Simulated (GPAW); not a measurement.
CaSi2 (R-3m), Si K edge of atom 2, with 3 Si at 2.41 Å (pyramidal, site symmetry 3m). Method: GPAW, LDA, excited-electron core hole (neutral cell), 12-atom cell with 6.9 Å between holes, 4×4×4 k points, dipole transitions, Gaussian full width 0.9 eV up to 4 eV, rising linearly to 3.5 eV at 25 eV.

```
Ca Si
1.0
     1.91913    1.10801    5.27851
    -1.91913    1.10801    5.27851
     0.00000   -2.21602    5.27851
Ca Si
1 2
Direct
  0.00000 0.00000 0.00000
  0.19684 0.19684 0.19684
  0.80316 0.80316 0.80316
```

Energy from the lowest empty level; a common scale on which the isotropic spectrum has a mean of 1 over the first 20 eV.

| E (eV) | curve 1 | curve 2 |
| --- | --- | --- |
| -2.0 | 0.00 | 0.00 |
| -1.0 | 0.00 | 0.00 |
| 0.0 | 0.52 | 0.35 |
| 1.0 | 1.04 | 0.51 |
| 2.0 | 1.49 | 0.56 |
| 3.0 | 1.38 | 0.52 |
| 4.0 | 1.56 | 1.66 |
| 5.0 | 1.21 | 2.11 |
| 6.0 | 1.08 | 2.00 |
| 7.0 | 1.17 | 1.31 |
| 8.0 | 0.96 | 0.91 |
| 9.0 | 0.95 | 0.95 |
| 10.0 | 1.09 | 0.74 |
| 11.0 | 1.00 | 0.58 |
| 12.0 | 0.85 | 0.55 |
| 13.0 | 0.87 | 0.67 |
| 14.0 | 0.96 | 0.79 |
| 15.0 | 0.87 | 0.82 |
| 16.0 | 0.88 | 0.79 |
| 17.0 | 1.01 | 0.75 |
| 18.0 | 0.93 | 0.75 |
| 19.0 | 0.75 | 0.82 |
| 20.0 | 0.67 | 0.91 |
| 21.0 | 0.68 | 0.98 |
| 22.0 | 0.69 | 0.98 |
| 23.0 | 0.70 | 0.92 |
| 24.0 | 0.73 | 0.84 |
| 25.0 | 0.79 | 0.80 |
| 26.0 | 0.83 | 0.78 |
| 27.0 | 0.80 | 0.75 |
| 28.0 | 0.72 | 0.69 |

The curves are for the electric vector along different Cartesian axes of the cell as given, averaged over the symmetry-equivalent atoms. Which is which?

Curve 1: along x (⊥ c) (the other in-plane axis gives the same curve within 3 %), main maxima 2.0 eV (1.49), 3.9 eV (1.56) and 6.9 eV (1.17). Curve 2: along z (c), main maxima 1.5 eV (0.57), 4.7 eV (2.14), 8.8 eV (0.95) and 21.5 eV (0.99). A K edge sees empty p states on the absorber. Each direction probes the empty orbitals that point along it. The mesh is coarse (0.26 Å⁻¹ between points), so small maxima may be mesh ripples. The structure is a computed Materials Project entry and may be a hypothetical form.

Measured cost of the runs behind these results (GPAW, LDA, CaSi2, cutoff 430 eV), all on 4 MPI ranks of Arm Neoverse V2, shared host:

| run | atoms | k-mesh | spectrum's k-mesh | empty bands | core hole | wall time |
| --- | --- | --- | --- | --- | --- | --- |
| SCF | 3 | 8×8×8 | – | – | – | 20 s |
| core-level spectrum | 12 | 3×3×3 | 4×4×4 | 163 | XCH | 3.3 min |

[Banner, clock and machine lines of the logs are left out without a mark of their own.]

[Logs are printed without paths, hosts, clocks, repeated set-up lines and the standing remarks that a program may print on its own settings, such as how far it seeks lower states.]

[Hosts, paths, dates, database ids (printed as entryN), source tags and the programs' standing remarks are cut or masked in the printed files.]

[Lists of maxima count a maximum above −3 eV only where it reaches 4 % of the highest in the window and stands out from its surroundings by 2 % of it (1.5 % where it reaches 55 %); shoulders and weaker maxima are passed over, and of the rest the first, up to two pre-edge ones and the few strongest are named.]
